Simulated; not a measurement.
## BN: converging an optical spectrum

Numerical settings are varied one series at a time, to find where the response of BN stops changing and what that costs.

Calculated with an electronic-structure code; DFT, PBE, plane-wave PAW, default files, scalar-relativistic, independent-particle optical response without local fields.

The database entry behind the starting cell differs from later determinations by our own check (about 0.3 % short, minor phase), so it need not match the best structure at ambient conditions.

## (1) Starting point

It takes space group P6_3/mmc (No. 194, hexagonal). Conventional cell: a = 2.498 Å, b = 2.498 Å, c = 6.636 Å, α = 90.00°, β = 90.00°, γ = 120.00°. N has 3 B at 1.44 Å nearest. Nearest to B lie 3 N at 1.44 Å. Farther neighbours and most contacts between anions are not listed.

## (2) Ground state and bands

The self-consistent density comes first; it also tells whether there is a gap, which decides the occupations and the need for a Drude term.

The input, input.yaml:

```yaml
crystal:
  lattice:
    - [2.49824, 0.0, 0.0]
    - [-1.24912, 2.1635393048, 0.0]
    - [0.0, 0.0, 6.6357]
  atoms:
    - { symbol: "N", position: [0.6666666667, 0.3333333333, 0.25] }
    - { symbol: "N", position: [0.3333333333, 0.6666666667, 0.75] }
    - { symbol: B, position: [0.6666666667, 0.3333333333, 0.75] }
    - { symbol: B, position: [0.3333333333, 0.6666666667, 0.25] }
kpoints:
  mp_grid: { grid: [10, 10, 4] }
  band_path:
    path:
      - [[0.0, 0.0, 0.0], [0.5, 0.0, 0.0], [0.33333333, 0.33333333, 0.0], [0.0, 0.0, 0.0], [0.0, 0.0, 0.5], [0.5, 0.0, 0.5], [0.33333333, 0.33333333, 0.5], [0.0, 0.0, 0.5]]
      - [[0.5, 0.0, 0.5], [0.5, 0.0, 0.0]]
      - [[0.33333333, 0.33333333, 0.0], [0.33333333, 0.33333333, 0.5]]
    npoints: 5
scf:
  occupations: { method: fermi_dirac, width: 0.05 }
  n_extra_bands: 8
hamiltonian:
  xc: pbe
  pseudopotentials: { kind: paw }
output:
  forces: true
  stress: true
  populations: true
  write_bands: true
```

On the command line:

```bash
dft run input.yaml --threads 4 --pin off --max-ram 8192MiB --backend cpu --events-out ev --progress --plain --runs-dir out
```

Output:

```text
[...]
Crystal: 4 atoms, lattice volume = 35.866 Å³
Basis set: ecut = 420 eV, 689 PW (Γ), exchange–correlation on 36×36×90 points (8 copies of the dense FFT grid, shifted against one another)
Bands: 16, of which v1, the nominal top of the filled ones, is band 8 counted from 1 (7 counted from 0)
[...]
Space group: P63/mmc (ITA 194), of the structure as read, at distance tolerance 3.3e-5 Å
k-points: 42 of 400
[...]
preconditioner: auto → none  [insulator: Δε(μ)=4.246 eV  Ē_g=18.722 eV  σ=0.050 eV  W_gap=1.00  n_scr=4 (ndim 8)  ℏωp=24.8 eV  f_vac=0.022  D(μ)=0.00/eV (n_scr^D=0)  ε∞_Penn≈2.8]
[...]
SCF 1 converged in 6 iterations: F = -1084.801825 eV  dr2 = 6.83e-11
[...]
SCF converged after 6 iterations
Free energy (F): -1084.801825 eV
[...]
Fermi energy:    6.986478 eV
[...]
```

It took 0.73 s on 4 threads of Arm Neoverse V1, shared host; peak memory 0.24 GiB; 2.3 s of CPU time.

There is a gap, 4.27 eV on the path, so no carriers' term is needed. The cell is left with a pressure of 5.1 GPa, as it stands unrelaxed at this level.

## (3) Spectrum

The spectrum is a sum over vertical transitions between filled and empty bands at the fixed density, so many empty bands are needed.

input.yaml, the sections that differ from step 2:

```yaml
kpoints:
  mp_grid: { grid: [10, 10, 4] }
scf:
  occupations: { method: fixed }
output:
  optics:
    e_range: [0, 15]
    de: 0.05
    sigma: 0.15
    nscf_kmesh: { grid: [15, 15, 5] }
    bands: { spectra_wanted_up_to: 15 }
# crystal, hamiltonian: as in step 2
```

Output:

```text
[...]
Crystal: 4 atoms, lattice volume = 35.866 Å³
Basis set: ecut = 420 eV, 689 PW (Γ)
Bands: 12, of which v1, the nominal top of the filled ones, is band 8 counted from 1 (7 counted from 0)
[...]
k-points: 42 of 400
[...]
SCF 1 converged in 7 iterations: F = -1084.801840 eV  dr2 = 6.09e-12
[...]
SCF converged after 7 iterations
Free energy (F): -1084.801840 eV
[...]
Fermi energy:    4.835877 eV
[...]
(head of the table of spectra)
# eps_inf(xx yy zz) = 4.838024 4.838024 3.018505
# eps_inf_bands = all
# eps_inf_summed_bands(xx yy zz) = 4.779343 4.779343 2.886247
# eps_inf_completed(xx yy zz) = 4.838024 4.838024 3.018505
# k_sum = mesh_cells
# eps2_relative_error = 0.0005
# eps_inf_relative_error = 0.0041
# f_sum_n_eff(xx yy zz) = 12.128877 12.128877 9.188559 of n_electrons = 16.000000
# f_sum_n_eff_momentum_only(xx yy zz) = 13.061187 13.061187 10.712242
# n_bands = 22
# n_bands_set_by = photon_energy
# valid_up_to_ev = 21.064265
# evaluated_top_ev = 47.150000
# all_electron_strengths = true
# band_completion = completed
# lanczos_steps = 8
# wanted_up_to_ev = 15.000000
# change_inside_cells = 0.0015 (estimated)
```

Wall time 9 s (4 threads); peak memory 0.51 GiB.

The Im ε by photon energy; read off at these points:

```
photon energy (eV)  E ∥ x or y   E ∥ z
              4.00           0       0
              4.50       0.307  0.0818
              5.00        6.86    1.35
              5.50        10.9    1.08
              5.70        14.4   0.968
              6.00        10.4   0.820
              6.50        4.75   0.610
              7.00        2.93   0.455
              7.50        1.99   0.365
              8.00        1.43   0.327
              8.50        1.07   0.322
              9.00       0.839   0.367
              9.50       0.686    2.52
             10.00       0.590    8.08
             10.50       0.535    5.50
             11.00       0.711    4.13
             11.50       0.713    3.71
             12.00       0.656    2.41
             12.50       0.789    1.48
             13.00        3.66    3.12
             13.50        8.07    5.86
             13.60        7.96    6.11
             14.00        8.96    3.88
             14.15        9.66    3.30
             14.50        6.96    3.04
             15.00        5.18    1.02
```

## (4) K-mesh of the sum at mesh points

A plain sum over mesh points converges slowly, because sharp features of the joint density of states are sampled at few places.

input.yaml: that of step 3 with these lines changed.

```diff
@@ -22,3 +22,4 @@
     sigma: 0.15
-    nscf_kmesh: { grid: [15, 15, 5] }
+    nscf_kmesh: { grid: [6, 6, 2] }
+    kdotp_interpolation: "off"
     bands: { spectra_wanted_up_to: 15 }
```

The other runs of the series differ from it in this setting alone.

```
k-mesh of the sum at mesh points  electronic dielectric constant ε∞, mean over x, y and z (by symmetry where fewer were run)  against the last (%)  curve against the last (%)   time  memory (GiB)
                           6×6×2                                                                                       4.222                 -0.22                        62.8  1.4 s          0.22
                           8×8×3                                                                                       4.236                 +0.10                        42.4  1.5 s          0.22
                         11×11×4                                                                                       4.231                 -0.00                        27.3  2.2 s          0.25
                         15×15×5                                                                                       4.231                 +0.00                        17.3  2.8 s          0.28
                         20×20×7                                                                                       4.231                 +0.00                         9.1  4.8 s          0.36
                         27×27×9                                                                                       4.231                 +0.00                         0.0  9.1 s          0.53
```

The curve's departure is the area between Im ε of a run and of the last, over the area under the last, as far as both reach. Times are for 4 threads of Arm Neoverse V1, shared host.

The Im ε, E ∥ x or y has structure finer than the step of the table below, so its rows give means over 0.5 eV, whole bins alone (the curve runs from 0 to 15 eV). Peaks (eV: height): 6×6×2 4.65: 8.54, 5.70: 22.7, 6.55: 25.1, 13.55: 14.4; 15×15×5 5.25: 10.1, 5.85: 15.6, 6.60: 5.86, 14.10: 11.3, 14.75: 8.86; 27×27×9 5.70: 15.2, 14.10: 9.48.

The runs together, line E ∥ x or y. Table of Im ε, E ∥ x or y by photon energy; means over each step:

```
photon energy (eV)   6×6×2  15×15×5  27×27×9
               4.0  2.8e-4        0        0
               4.5    3.66     1.20     1.17
               5.0    4.56     6.96     6.88
               5.5    8.84     10.2     11.2
               6.0    5.86     11.3     10.3
               6.5    13.4     4.83     4.96
               7.0    3.21     2.69     2.92
               7.5   0.461     2.42     2.04
               8.0   0.688    0.987     1.45
               8.5   0.592     1.24     1.09
               9.0   0.277    0.950    0.816
               9.5    1.13    0.536    0.722
              10.0   0.488    0.637    0.586
              10.5    1.20    0.604    0.539
              11.0   0.918    0.626    0.686
              11.5   0.713    0.731    0.706
              12.0    1.09    0.714    0.657
              12.5   0.264    0.676    0.824
              13.0    5.23     3.71     3.72
              13.5    12.1     7.52     7.75
              14.0    8.14     9.69     8.82
              14.5    2.59     6.83     7.00
```

Even the cheapest run, 6×6×2, lies within 1 % of the last. The curve still moves by 9 % between the last two runs.

## (5) K-mesh with k·p interpolation

Interpolation inside the mesh's cells should converge on much coarser meshes.

input.yaml: that of step 4 with these lines changed.

```diff
@@ -23,3 +23,2 @@
     nscf_kmesh: { grid: [6, 6, 2] }
-    kdotp_interpolation: "off"
     bands: { spectra_wanted_up_to: 15 }
```

The other runs of the series differ from it in this setting alone.

```
k-mesh with k·p interpolation  electronic dielectric constant ε∞, mean over x, y and z (by symmetry where fewer were run)  against the last (%)  main peak (eV)  curve against the last (%)   time  memory (GiB)
                        6×6×2                                                                                        4.23                 -0.04            5.71                         0.1  2.9 s          0.34
                        9×9×3                                                                                       4.233                 +0.03            5.71                         0.0    6 s          0.36
                      12×12×4                                                                                       4.232                 +0.00            5.71                         0.0   12 s          0.47
                      15×15×5                                                                                       4.232                 +0.00            5.71                         0.0    9 s          0.51
                      21×21×7                                                                                       4.231                 +0.00            5.71                         0.0   15 s          0.75
```

Times are for 4 threads of Arm Neoverse V1, shared host.

The runs together, line E ∥ x or y. Table of Im ε, E ∥ x or y by photon energy; read off at these points:

```
photon energy (eV)  6×6×2  12×12×4 = 21×21×7
              4.00      0                  0
              4.50  0.305              0.305
              5.00   6.86               6.86
              5.50   10.8               10.8
              5.70   14.3               14.4
              6.00   10.4               10.4
              6.50   4.76               4.75
              7.00   2.94               2.93
              7.50   2.00               1.99
              8.00   1.43               1.43
              8.50   1.07               1.07
              9.00  0.840              0.839
              9.50  0.685              0.686
             10.00  0.596              0.590
             10.50  0.535              0.535
             11.00  0.710              0.711
             11.50  0.715              0.714
             12.00  0.661              0.656
             12.50  0.784              0.790
             13.00   3.66               3.66
             13.50   8.03               8.07
             14.00   8.96               8.97
             14.15   9.67               9.66
             14.50   6.97               6.96
```

Even the cheapest run, 6×6×2, lies within 1 % of the last. The whole curve is within 5 % from 6×6×2 on.

## (6) Number of bands

Each empty band adds transitions at higher energy and a little to the static response.

input.yaml: that of step 5 with these lines changed.

```diff
@@ -22,3 +22,3 @@
     sigma: 0.15
-    nscf_kmesh: { grid: [6, 6, 2] }
-    bands: { spectra_wanted_up_to: 15 }
+    nscf_kmesh: { grid: [15, 15, 5] }
+    bands: { spectra_wanted_up_to: 6 }
```

The other runs of the series differ from it in this setting alone.

```
number of bands  ε∞ from the summed bands alone  against the last (%)  main peak (eV)   time  memory (GiB)
       14 bands                           3.839                 -9.10            5.71  6.4 s           0.4
       17 bands                           4.049                 -4.15            5.71  7.4 s          0.46
       22 bands                           4.148                 -1.79            5.71    9 s          0.51
       33 bands                           4.207                 -0.40            5.71   13 s          0.58
       52 bands                           4.224                 +0.00            5.71   23 s          0.69
```

Times are for 4 threads of Arm Neoverse V1, shared host.

The runs together, line E ∥ x or y. The Im ε, E ∥ x or y by photon energy; read off at these points:

```
photon energy (eV)  14 bands  22 bands = 52 bands
              4.20    2.2e-5               2.2e-5
              4.40    0.0288               0.0286
              4.60      1.53                 1.53
              4.80      5.69                 5.68
              5.00      6.86                 6.86
              5.20      7.73                 7.73
              5.40      9.26                 9.26
              5.60      13.0                 13.0
              5.70      14.4                 14.4
              5.80      13.6                 13.6
              6.00      10.4                 10.4
              6.20      7.45                 7.45
              6.40      5.40                 5.40
              6.60      4.25                 4.25
```

From 33 bands on, the result stays within 1 % of the last run, at 55 % of its time. With the program's estimate for the higher bands added, the runs give 4.230 to 4.232, so the estimate removes most of this error.

## (7) Basis size

The basis has to describe filled and empty states alike.

input.yaml: that of step 6 with these lines changed.

```diff
@@ -17,2 +17,4 @@
   pseudopotentials: { kind: paw }
+basis:
+  ecutwfc: 230.0
 output:
@@ -23,2 +25,2 @@
     nscf_kmesh: { grid: [15, 15, 5] }
-    bands: { spectra_wanted_up_to: 6 }
+    bands: { spectra_wanted_up_to: 15 }
```

The other runs of the series differ from it in this setting alone.

```
basis size  electronic dielectric constant ε∞, mean over x, y and z (by symmetry where fewer were run)  against the last (%)  main peak (eV)  curve against the last (%)   time  memory (GiB)
    230 eV                                                                                       4.265                 +0.80            5.70                         8.6    5 s          0.48
    290 eV                                                                                       4.235                 +0.07            5.70                         1.5  7.7 s          0.49
    360 eV                                                                                       4.232                 +0.00            5.71                         0.2  8.5 s           0.5
    420 eV                                                                                       4.232                 +0.00            5.71                         0.0    9 s          0.51
    520 eV                                                                                       4.232                 +0.01            5.71                         0.0   10 s          0.53
    670 eV                                                                                       4.231                 +0.00            5.71                         0.0   13 s          0.56
```

Times are for 4 threads of Arm Neoverse V1, shared host.

Even the cheapest run, 230 eV, lies within 1 % of the last. The whole curve is within 5 % from 290 eV on.

## (8) K-mesh of the static perturbation run

This series holds local fields and the functional's kernel, unlike the sums above. Perturbation theory needs no empty bands, but the field response converges with the mesh more slowly than the energy.

input.yaml, the sections that differ from step 7:

```yaml
kpoints:
  mp_grid: { grid: [6, 6, 2] }
dielectric:
  field_mesh: kpoints
# crystal, scf, hamiltonian: as in step 7
# basis: removed
# output: removed
```

The other runs of the series differ from it in this setting alone.

```
k-mesh of the static perturbation run  electronic dielectric constant ε∞, mean over x, y and z (by symmetry where fewer were run)  against the last (%)   time  memory (GiB)
                                6×6×2                                                                                       3.984                 -1.78  1.4 s          0.26
                                7×7×3                                                                                       4.015                 -1.01  2.1 s          0.28
                              10×10×4                                                                                        4.05                 -0.16  4.9 s          0.38
                              14×14×5                                                                                       4.056                 +0.00   11 s          0.58
```

Times are for 4 threads of Arm Neoverse V1, shared host.

From 10×10×4 on, the result stays within 1 % of the last run, at 44 % of its time.

## (9) What came out

* k-mesh of the sum at mesh points: 6×6×2 (4.222, 1.4 s)
* k-mesh with k·p interpolation: 6×6×2 (4.230, 2.9 s)
* number of bands: 33 bands (4.207, 13 s)
* basis size: 230 eV (4.265, 5 s)
* k-mesh of the static perturbation run: 10×10×4 (4.050, 4.9 s)

**Reading.** Settings that hold the static response within 1 %: number of bands (summed bands alone): 33 bands; k-mesh of the static perturbation run: 10×10×4; basis size: 230 eV; k-mesh of the sum at mesh points: 6×6×2; k-mesh with k·p interpolation: 6×6×2. The static response is most sensitive to the number of bands (summed bands alone), where the cheapest run is off by 9.1 %. For the whole curve within 5 %: k-mesh with k·p interpolation: 6×6×2; basis size: 290 eV. Converging each setting alone doesn't prove that they hold together. Convergence concerns the numerics only. In the base spectrum excitons and phonon-assisted transitions are missing, and so are local fields; PBE gaps are as a rule too small, which pulls the onset down and ε∞ up. In the base run ε includes the program's bounded estimate of what the bands above those summed add.

[Logs are printed without paths, hosts, clocks, repeated set-up lines and the standing remarks that a program may print on its own settings, such as how far it seeks lower states.]

[Hosts, paths, dates, database ids (printed as entryN), source tags and the programs' standing remarks are cut or masked in the printed files.]
